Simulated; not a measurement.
**Collinear magnetic orders of FeGe**

Wanted: the moments of FeGe and the energy of each order that was tried.

Method: PBEsol; plane-wave spin-polarised DFT, collinear, default PAW files, self-consistent single point.

The database entry behind the starting cell differs from later determinations by our own check (about 0.2 % short), so it need not match the best structure at ambient conditions.

In doubt: warnings of the run leave room for a lower electronic state (steps 3, 4), so energies may not be the lowest and differences between runs may mislead.

### Step 1. Starting point

It takes space group P2_13 (No. 198, cubic). Conventional cell: a = 4.689 Å, b = 4.689 Å, c = 4.689 Å, α = 90.00°, β = 90.00°, γ = 90.00°. Fe has 7 Ge at 2.38 to 2.64 Å nearest. Nearest to Ge lie 7 Fe at 2.38 to 2.64 Å. Farther neighbours are not listed.

As a file:

```cif
data_structure
_symmetry_space_group_name_H-M 'P 1'
_symmetry_Int_Tables_number 1
_cell_length_a 4.6890
_cell_length_b 4.6890
_cell_length_c 4.6890
_cell_angle_alpha 90.000
_cell_angle_beta 90.000
_cell_angle_gamma 90.000
_cell_volume 103.10
loop_
_atom_site_label
_atom_site_type_symbol
_atom_site_fract_x
_atom_site_fract_y
_atom_site_fract_z
_atom_site_occupancy
Fe1 Fe 0.13500 0.13500 0.13500 1
Fe2 Fe 0.36500 0.86500 0.63500 1
Fe3 Fe 0.63500 0.36500 0.86500 1
Fe4 Fe 0.86500 0.63500 0.36500 1
Ge5 Ge 0.84200 0.84200 0.84200 1
Ge6 Ge 0.65800 0.15800 0.34200 1
Ge7 Ge 0.34200 0.65800 0.15800 1
Ge8 Ge 0.15800 0.34200 0.65800 1
```

### Step 2. Run 1 (ferro ++++)

The first start has every moment pointing the same way.

The input, input.yaml:

```yaml
crystal:
  lattice:
    - [4.689, 0.0, 0.0]
    - [0.0, 4.689, 0.0]
    - [0.0, 0.0, 4.689]
  atoms:
    - { symbol: Fe, position: [0.135, 0.135, 0.135], spin: 2.8 }
    - { symbol: Fe, position: [0.365, 0.865, 0.635], spin: 2.8 }
    - { symbol: Fe, position: [0.635, 0.365, 0.865], spin: 2.8 }
    - { symbol: Fe, position: [0.865, 0.635, 0.365], spin: 2.8 }
    - { symbol: Ge, position: [0.842, 0.842, 0.842] }
    - { symbol: Ge, position: [0.658, 0.158, 0.342] }
    - { symbol: Ge, position: [0.342, 0.658, 0.158] }
    - { symbol: Ge, position: [0.158, 0.342, 0.658] }
magnetization:
  spin_polarized: true
kpoints:
  mp_grid: { grid: [10, 10, 10] }
hamiltonian:
  xc: pbesol
scf:
  occupations: { method: fermi_dirac, width: 0.05 }
checkpoint:
  write: ground.run
  compress: false
  write_wavefunctions: false
  write_every: 100000
```

The run is started by

```bash
dft run input.yaml --threads 8 --pin off --max-ram 15360MiB --backend cpu --events-out ev --progress --plain --runs-dir out
```

Numbers of over 12 decimals in the logs are rounded to 6 here.

The program printed:

```text
Engine: dft, aarch64-unknown-linux-gnu
Pseudopotentials: kind: paw
Pseudopotential: Fe, paw, valence charge 16, recommended cutoff 420 eV (normal), Fe.paw
Pseudopotential: Ge, paw, valence charge 14, recommended cutoff 420 eV (normal), Ge.paw
Functional definition: PBEsol
  exchange = pbesol_x
  correlation = pbesol_c
Crystal: 8 atoms, lattice volume = 103.096 Å³
Basis set: ecut = 420 eV, 2007 PW (Γ)
Bands: 79, of which v1, the nominal top of the filled ones, is band 60 counted from 1 (59 counted from 0)
Symmetry: 12 space group operations
Space group: P213 (ITA 198), of the structure as read, at distance tolerance 4.7e-5 Å
Magnetic group: BNS 198.9 (UNI 1511), of the structure as read, at distance tolerance 4.7e-5 Å
k-points: 76 of 1000 (time reversal used)
Non-local potential: Fe, projectors of the file, l = 0: 3, l = 1: 2, l = 2: 3, l = 3: 1
Non-local potential: Ge, projectors of the file, l = 0: 2, l = 1: 2, l = 2: 3, l = 3: 1
PAW form: soft (Blöchl's): semilocal exchange-correlation on the pseudo side does not see the compensation charge
PAW frozen core: Fe, regenerated for the run's functional, and the local potential with it (the file was generated under x = pbe(κ = 0.804, μ = 0.219515), c = pbe(β = 0.066725))
PAW frozen core: Ge, regenerated for the run's functional, and the local potential with it (the file was generated under x = pbe(κ = 0.804, μ = 0.219515), c = pbe(β = 0.066725))
PAW one-centre angular grid: Fe, 590 points (default); XC on 64 Gauss nodes
PAW one-centre angular grid: Ge, 590 points (default); XC on 64 Gauss nodes
Initial density: superposition of atomic densities (chi_scale 0.1, normalization cell)
Starting moments: Σ|m| = 11.2 μB on 4 of 8 sites
Initial wavefunctions: pseudopotential atomic-orbital guess
Functional: x = pbesol(κ = 0.804, μ = 0.123457), c = pbesol(β = 0.046)
iter 1 solved again at ethr=3.04e-3 eV; its pass at ethr=3.10e-3 eV (dr2=3.64e0 eV) is discarded
SCF iter   1: F=—  HF=-34808.625094 eV  |F-HF|=—  |Δ(HF+E_count)|=         —  Δρ=1.15e-1 (↑1.15e-1 ↓5.78e-2)  dr2=3.67e0  dr2_m=6.48e0  M=5.438 μB ∫|m|=6.645 μB  β_m=0.30  ethr=3.04e-3  ⟨swp⟩=1.2  Hψ=52685  notcnv=0
Mixer restart at iter 1: flushing history
preconditioner: auto → Kerker (q_TF=auto, 2.798 Å⁻¹)  [metal: Δε(μ)=0.002 eV  Ē_g=17.331 eV  σ=0.050 eV  W_gap=0.01  n_scr=32 (ndim 8)  ℏωp=34.3 eV  f_vac=0.000  D(μ)=8.32/eV (n_scr^D=92)]
spin=Collinear: Kerker preconditioning applied to the charge; magnetization (m = ρ↑ − ρ↓) channel mixes plain (no charge-response kernel on spin).
SCF iter   2: F=—  HF=-34807.403905 eV  |F-HF|=—  |Δ(HF+E_count)|=    1.22e0  Δρ=6.03e-2 (↑6.03e-2 ↓5.63e-2)  dr2=1.03e0  dr2_m=3.01e0  M=5.425 μB ∫|m|=6.686 μB  β_m=0.51  ethr=3.04e-3  ⟨swp⟩=2.2  Hψ=16060  notcnv=0
SCF iter   3: F=—  HF=-34810.626655 eV  |F-HF|=—  |Δ(HF+E_count)|=    3.22e0  Δρ=4.01e-2 (↑4.01e-2 ↓3.60e-2)  dr2=6.48e-1  dr2_m=1.26e0  M=4.504 μB ∫|m|=5.728 μB  β_m=0.73  ethr=8.57e-4  ⟨swp⟩=3.4  Hψ=24545  notcnv=0  defer=1248
SCF iter   4: F=—  HF=-34810.673017 eV  |F-HF|=—  |Δ(HF+E_count)|=   4.64e-2  Δρ=1.57e-2 (↑1.57e-2 ↓5.90e-3)  dr2=3.27e-1  dr2_m=8.29e-2  M=4.151 μB ∫|m|=5.168 μB  β_m=0.73  ethr=5.40e-4  ⟨swp⟩=2.5  Hψ=18688  notcnv=0  defer=1252
SCF iter   5: F=—  HF=-34810.762953 eV  |F-HF|=—  |Δ(HF+E_count)|=   8.99e-2  Δρ=4.18e-3 (↑3.01e-3 ↓4.18e-3)  dr2=2.73e-2  dr2_m=8.52e-4  M=4.208 μB ∫|m|=5.227 μB  β_m=0.83  ethr=2.72e-4  ⟨swp⟩=2.6  Hψ=18897  notcnv=0  defer=1287
SCF iter   6: F=—  HF=-34810.803467 eV  |F-HF|=—  |Δ(HF+E_count)|=         —  Δρ=3.13e-3 (↑3.13e-3 ↓2.61e-3)  dr2=2.11e-2  dr2_m=8.18e-5  M=4.229 μB ∫|m|=5.258 μB  β_m=0.83  ethr=2.27e-5  ⟨swp⟩=2.0  Hψ=20297  notcnv=0  defer=1287
Mixer restart at iter 6: flushing history
SCF iter   7: F=—  HF=-34810.812000 eV  |F-HF|=—  |Δ(HF+E_count)|=   8.53e-3  Δρ=2.27e-3 (↑2.27e-3 ↓9.55e-4)  dr2=4.29e-3  dr2_m=6.17e-4  M=4.256 μB ∫|m|=5.296 μB  β_m=0.69  ethr=1.76e-5  ⟨swp⟩=2.0  Hψ=22729  notcnv=0  defer=1287
SCF iter   8: F=—  HF=-34810.806957 eV  |F-HF|=—  |Δ(HF+E_count)|=   5.04e-3  Δρ=7.61e-4 (↑3.90e-4 ↓7.61e-4)  dr2=1.36e-3  dr2_m=4.58e-5  M=4.249 μB ∫|m|=5.287 μB  β_m=0.83  ethr=3.57e-6  ⟨swp⟩=2.0  Hψ=22142  notcnv=0  defer=1287
SCF iter   9: F=—  HF=-34810.807386 eV  |F-HF|=—  |Δ(HF+E_count)|=   4.28e-4  Δρ=5.97e-4 (↑5.97e-4 ↓2.94e-4)  dr2=3.56e-4  dr2_m=3.42e-5  M=4.255 μB ∫|m|=5.297 μB  β_m=0.67  ethr=1.13e-6  ⟨swp⟩=2.0  Hψ=18779  notcnv=0  defer=1287
SCF iter  10: F=—  HF=-34810.807088 eV  |F-HF|=—  |Δ(HF+E_count)|=   2.97e-4  Δρ=2.95e-4 (↑2.95e-4 ↓1.28e-4)  dr2=8.19e-5  dr2_m=8.36e-6  M=4.256 μB ∫|m|=5.298 μB  β_m=0.84  ethr=2.97e-7  ⟨swp⟩=2.0  Hψ=18757  notcnv=0  defer=1287
SCF iter  11: F=—  HF=-34810.807101 eV  |F-HF|=—  |Δ(HF+E_count)|=   1.30e-5  Δρ=5.96e-5 (↑5.96e-5 ↓2.08e-5)  dr2=3.29e-6  dr2_m=8.32e-7  M=4.255 μB ∫|m|=5.298 μB  β_m=0.92  ethr=6.83e-8  ⟨swp⟩=2.5  Hψ=19390  notcnv=0  defer=1287
SCF iter  12: F=—  HF=-34810.807100 eV  |F-HF|=—  |Δ(HF+E_count)|=   1.03e-6  Δρ=1.69e-5 (↑1.50e-5 ↓1.69e-5)  dr2=4.03e-8  dr2_m=2.29e-7  M=4.255 μB ∫|m|=5.298 μB  β_m=0.75  ethr=2.74e-9  ⟨swp⟩=2.2  Hψ=15714  notcnv=0  defer=1287
SCF iter  13: F=—  HF=-34810.807100 eV  |F-HF|=—  |Δ(HF+E_count)|=   1.11e-8  Δρ=8.28e-6 (↑7.18e-6 ↓8.28e-6)  dr2=1.37e-8  dr2_m=5.27e-8  M=4.255 μB ∫|m|=5.298 μB  β_m=0.88  ethr=3.36e-11  ⟨swp⟩=1.9  Hψ=14314  notcnv=0  defer=1287
SCF iter  14: F=—  HF=-34810.807100 eV  |F-HF|=—  |Δ(HF+E_count)|=   1.20e-8  Δρ=1.22e-6 (↑1.22e-6 ↓3.21e-7)  dr2=9.85e-10  dr2_m=3.99e-10  M=4.255 μB ∫|m|=5.298 μB  β_m=0.94  ethr=1.14e-11  ⟨swp⟩=2.7  Hψ=19872  notcnv=0  defer=1287
SCF iter  15: F=-34810.807100 eV  HF=-34810.807100 eV  |F-HF|=4.22e-10  |Δ(HF+E_count)|=  2.11e-10  Δρ=3.96e-7 (↑3.96e-7 ↓2.97e-7)  dr2=4.75e-10  dr2_m=2.71e-12  M=4.255 μB ∫|m|=5.298 μB  ethr=1.00e-12  ⟨swp⟩=1.0  Hψ=25498  notcnv=0
SCF 1 converged in 15 iterations: F = -34810.807100 eV  dr2 = 4.75e-10
  greatest PAW one-centre occupation: 1.002 electrons in one spin orbital (limit 2), on the Fe atom at site 0 (counted from 0), in its partial waves of l = 1
SCF converged after 15 iterations
Magnetization: 4.2549 μB (62.1275 up, 57.8725 down)
Absolute magnetization: 5.2982 μB (∫|ρ↑−ρ↓|, with the PAW one-centre terms)
Spin contamination: 0.1101 ħ² per cell (⟨S²⟩ above its minimum at these occupations)
Per-site moments (μB) at R_I (Å): [(1.169296, 0.981595), (1.169296, 0.981595), (1.169296, 0.981595), (1.169296, 0.981595), (-0.053990, 0.981595), (-0.053990, 0.981595), (-0.053990, 0.981595), (-0.053990, 0.981595)]
Free energy (F): -34810.807100 eV
Harris-Foulkes:  -34810.807100 eV  (|F-HF|=4.22e-10)
Internal energy: -34810.749126 eV  (E = F + TS)
E sigma→0 (E₀):  -34810.778113 eV
Entropy (-TS):   -0.057974 eV (-7.247 meV/atom)
Fermi energy:    16.615998 eV
--- Per-component energies (eV) ---
  E_band       = -1114.541766
  E_kinetic    = 1868.179525
  E_local      = -16392.097088  (includes V_loc(G=0)·N_el)
  E_nonlocal   = 2560.927900
  E_hartree    = 7085.069054
  E_xc         = -774.494442
  E_vxc        = -873.000907  (∫ρ·V_xc dr)
  E_paw        = -13259.397864  (= ΣΔE_a)
  E_vpaw       = -2448.691007  (= ΣTr[D̂ρ^β])
  E_aug_tail   = 0.004239  (compensation charges beyond the density's cutoff)
  E_ewald      = -15903.329002
  E_core_change = 4.388552  (= ΣΔE_core)
  E_smearing   = -0.057974  (= −TS)
  E_closure    = 0.000000  (closes the sum)
  Σ components = -34810.807100   (vs F -34810.807100, Δ=0.00e0)
```

Elapsed: 38 s, on 8 threads of Arm Neoverse V1, shared host; peak memory 1.2 GiB.

Site moment by atom:

```tsv
atom	site moment (μB)
Fe1	1.17
Fe2	1.17
Fe3	1.17
Fe4	1.17
Ge5	-0.05
Ge6	-0.05
Ge7	-0.05
Ge8	-0.05
```

The run ends ferromagnetic, with moments up to 1.17 μB.

### Step 3. Start 2: antiferro ++−−

Now an order with opposed moments, at the same cutoff and smearing.

input.yaml: that of step 2 with these lines changed.

```diff
@@ -8,4 +8,4 @@
     - { symbol: Fe, position: [0.365, 0.865, 0.635], spin: 2.8 }
-    - { symbol: Fe, position: [0.635, 0.365, 0.865], spin: 2.8 }
-    - { symbol: Fe, position: [0.865, 0.635, 0.365], spin: 2.8 }
+    - { symbol: Fe, position: [0.635, 0.365, 0.865], spin: -2.8 }
+    - { symbol: Fe, position: [0.865, 0.635, 0.365], spin: -2.8 }
     - { symbol: Ge, position: [0.842, 0.842, 0.842] }
```

The program printed:

```text
[...]
Crystal: 8 atoms, lattice volume = 103.096 Å³
Basis set: ecut = 420 eV, 2007 PW (Γ)
Bands: 79, of which v1, the nominal top of the filled ones, is band 60 counted from 1 (59 counted from 0)
Symmetry: 2 space group operations
[...]
k-points: 312 of 1000 (time reversal used)
[...]
Starting moments: Σ|m| = 11.2 μB on 4 of 8 sites
Starting magnetic order: altermagnet, d-wave, planar spin-momentum locking; spin-degenerate planes through Γ normal to [0 1 0], [1 0 0] of the run's lattice
[...]
SCF iter   1: F=—  HF=-34808.460532 eV  |F-HF|=—  |Δ(HF+E_count)|=         —  Δρ=8.82e-2 (↑8.82e-2 ↓8.82e-2)  dr2=3.75e0  dr2_m=5.94e0  M=-0.000 μB ∫|m|=6.698 μB  β_m=0.30  ethr=3.10e-3  ⟨swp⟩=4.5  Hψ=150566  notcnv=0  defer=2983
[...]
SCF iter  14: F=-34810.592524 eV  HF=-34810.592524 eV  |F-HF|=6.06e-8  |Δ(HF+E_count)|=   1.83e-8  Δρ=4.20e-6 (↑4.18e-6 ↓4.20e-6)  dr2=6.06e-8  dr2_m=4.04e-10  M=-0.000 μB ∫|m|=3.741 μB  ethr=8.33e-11  ⟨swp⟩=1.0  Hψ=101088  notcnv=0
SCF 1 converged in 14 iterations: F = -34810.592524 eV  dr2 = 6.06e-8
[...]
Starting moments: Σ|m| = 11.2 μB on 4 of 8 sites; this step starts from the density that it was given
[...]
SCF iter   4: F=—  HF=-34810.592524 eV  |F-HF|=—  |Δ(HF+E_count)|=   4.96e-7  Δρ=1.99e-5 (↑1.61e-5 ↓1.99e-5)  dr2=1.57e-6  dr2_m=2.07e-8  M=-0.000 μB ∫|m|=3.741 μB  β_m=0.18  ethr=5.06e-11  ⟨swp⟩=1.0  Hψ=134896  notcnv=0
WARN: an SCF from ferromagnetic starting moments (-2.80, -2.80, -2.80, -2.80, 0.00, 0.00, 0.00, 0.00 Bohr magnetons, atom by atom) was not made, by what the run has read of turns of its moments that order reads lower: the deck asks for what bars it, or types moments that do (magnetization.spin_polarized, in the input reference, names some of the keys), or the run goes by scf.lower_state_search: light, the default, which as a rule tries one only behind a close that has lost an order of both signs, or on which an open d or half-filled 4f shell of a PAW file has lost a moment that was set nearer to Hund's than to what is left; [rest of the remark cut]
SCF converged after 14 iterations
Magnetization: -0.0001 μB (60.0000 up, 60.0000 down)
Absolute magnetization: 3.7460 μB (∫|ρ↑−ρ↓|, with the PAW one-centre terms)
[...]
Per-site moments (μB) at R_I (Å): [(0.844807, 0.981595), (0.844807, 0.981595), (-0.844851, 0.981595), (-0.844851, 0.981595), (0.00295822, 0.981595), (0.00295822, 0.981595), (-0.00295619, 0.981595), (-0.00295619, 0.981595)]
Free energy (F): -34810.592524 eV
[...]
Internal energy: -34810.527452 eV  (E = F + TS)
E sigma→0 (E₀):  -34810.559988 eV
Entropy (-TS):   -0.065072 eV (-8.134 meV/atom)
Fermi energy:    16.569971 eV
[...]
```

The job ended after 3.6 min (8 threads; peak memory 3.5 GiB; 28 min of CPU time).

Site moment by atom:

```tsv
atom	site moment (μB)
Fe1	0.845
Fe2	0.845
Fe3	-0.845
Fe4	-0.845
Ge5	0.003
Ge6	0.003
Ge7	-0.003
Ge8	-0.003
```

The run ends antiferromagnetic, with moments up to 0.845 μB, 26.8 meV an atom above the first run in free energy.

### Step 4. Order 3, typed as antiferro q=(0,0,1/2) +−+−+−+−

Wavevectors q are in fractions of the reciprocal vectors of the first cell as typed.

The cell is doubled to 16 atoms to hold this order.

The input, input.yaml:

```yaml
crystal:
  lattice:
    - [4.689, 0.0, 0.0]
    - [0.0, 4.689, 0.0]
    - [0.0, 0.0, 9.378]
  atoms:
    - { symbol: Fe, position: [0.135, 0.135, 0.0675], spin: 2.8 }
    - { symbol: Fe, position: [0.135, 0.135, 0.5675], spin: -2.8 }
    - { symbol: Fe, position: [0.365, 0.865, 0.3175], spin: 2.8 }
    - { symbol: Fe, position: [0.365, 0.865, 0.8175], spin: -2.8 }
    - { symbol: Fe, position: [0.635, 0.365, 0.4325], spin: 2.8 }
    - { symbol: Fe, position: [0.635, 0.365, 0.9325], spin: -2.8 }
    - { symbol: Fe, position: [0.865, 0.635, 0.1825], spin: 2.8 }
    - { symbol: Fe, position: [0.865, 0.635, 0.6825], spin: -2.8 }
    - { symbol: Ge, position: [0.842, 0.842, 0.421] }
    - { symbol: Ge, position: [0.842, 0.842, 0.921] }
    - { symbol: Ge, position: [0.658, 0.158, 0.171] }
    - { symbol: Ge, position: [0.658, 0.158, 0.671] }
    - { symbol: Ge, position: [0.342, 0.658, 0.079] }
    - { symbol: Ge, position: [0.342, 0.658, 0.579] }
    - { symbol: Ge, position: [0.158, 0.342, 0.329] }
    - { symbol: Ge, position: [0.158, 0.342, 0.829] }
magnetization:
  spin_polarized: true
kpoints:
  mp_grid: { grid: [10, 10, 5] }
hamiltonian:
  xc: pbesol
scf:
  occupations: { method: fermi_dirac, width: 0.05 }
checkpoint:
  write: ground.run
  compress: false
  write_wavefunctions: false
  write_every: 100000
```

The program printed:

```text
[...]
Crystal: 16 atoms, lattice volume = 206.191 Å³
Basis set: ecut = 420 eV, 4047 PW (Γ)
Bands: 158, of which v1, the nominal top of the filled ones, is band 120 counted from 1 (119 counted from 0)
Symmetry: 2 space group operations
[...]
k-points: 156 of 500 (time reversal used)
[...]
Starting moments: Σ|m| = 22.4 μB on 8 of 16 sites
[...]
Free energy (F): -69621.414114 eV
[...]
Internal energy: -69621.284352 eV  (E = F + TS)
E sigma→0 (E₀):  -69621.349233 eV
Entropy (-TS):   -0.129762 eV (-8.110 meV/atom)
Fermi energy:    16.577552 eV
[...]
[key lines of the parts left out:]
SCF converged after 16 iterations
Magnetization: 0.0000 μB (120.0000 up, 120.0000 down)
```

The job ended after 4 min (8 threads; peak memory 6 GiB; 32 min of CPU time).

Site moment by atom:

```tsv
atom	site moment (μB)
Fe1	1.05
Fe2	-1.05
Fe3	1.39
Fe4	-1.39
Fe5	1.05
Fe6	-1.05
Fe7	1.39
Fe8	-1.39
Ge9	-0.03
Ge10	0.03
Ge11	-0.03
Ge12	0.03
Ge13	-0.03
Ge14	0.03
Ge15	-0.03
Ge16	0.03
```

The run ends antiferromagnetic, with moments up to 1.39 μB, 12.5 meV an atom above the first run in free energy.

(Part 1 of 2 ends here.)

[Logs and program files are shortened in this print: banners, set-up blocks, solver, clock and traceback lines can be left out without a mark of their own.]

[Logs are printed without paths, hosts, clocks, repeated set-up lines and the standing remarks that a program may print on its own settings, such as how far it seeks lower states.]

[Hosts, paths, dates, database ids (printed as entryN), source tags and the programs' standing remarks are cut or masked in the printed files.]

[Where a cell is said to come from a database of computed structures, the database is the Materials Project.]
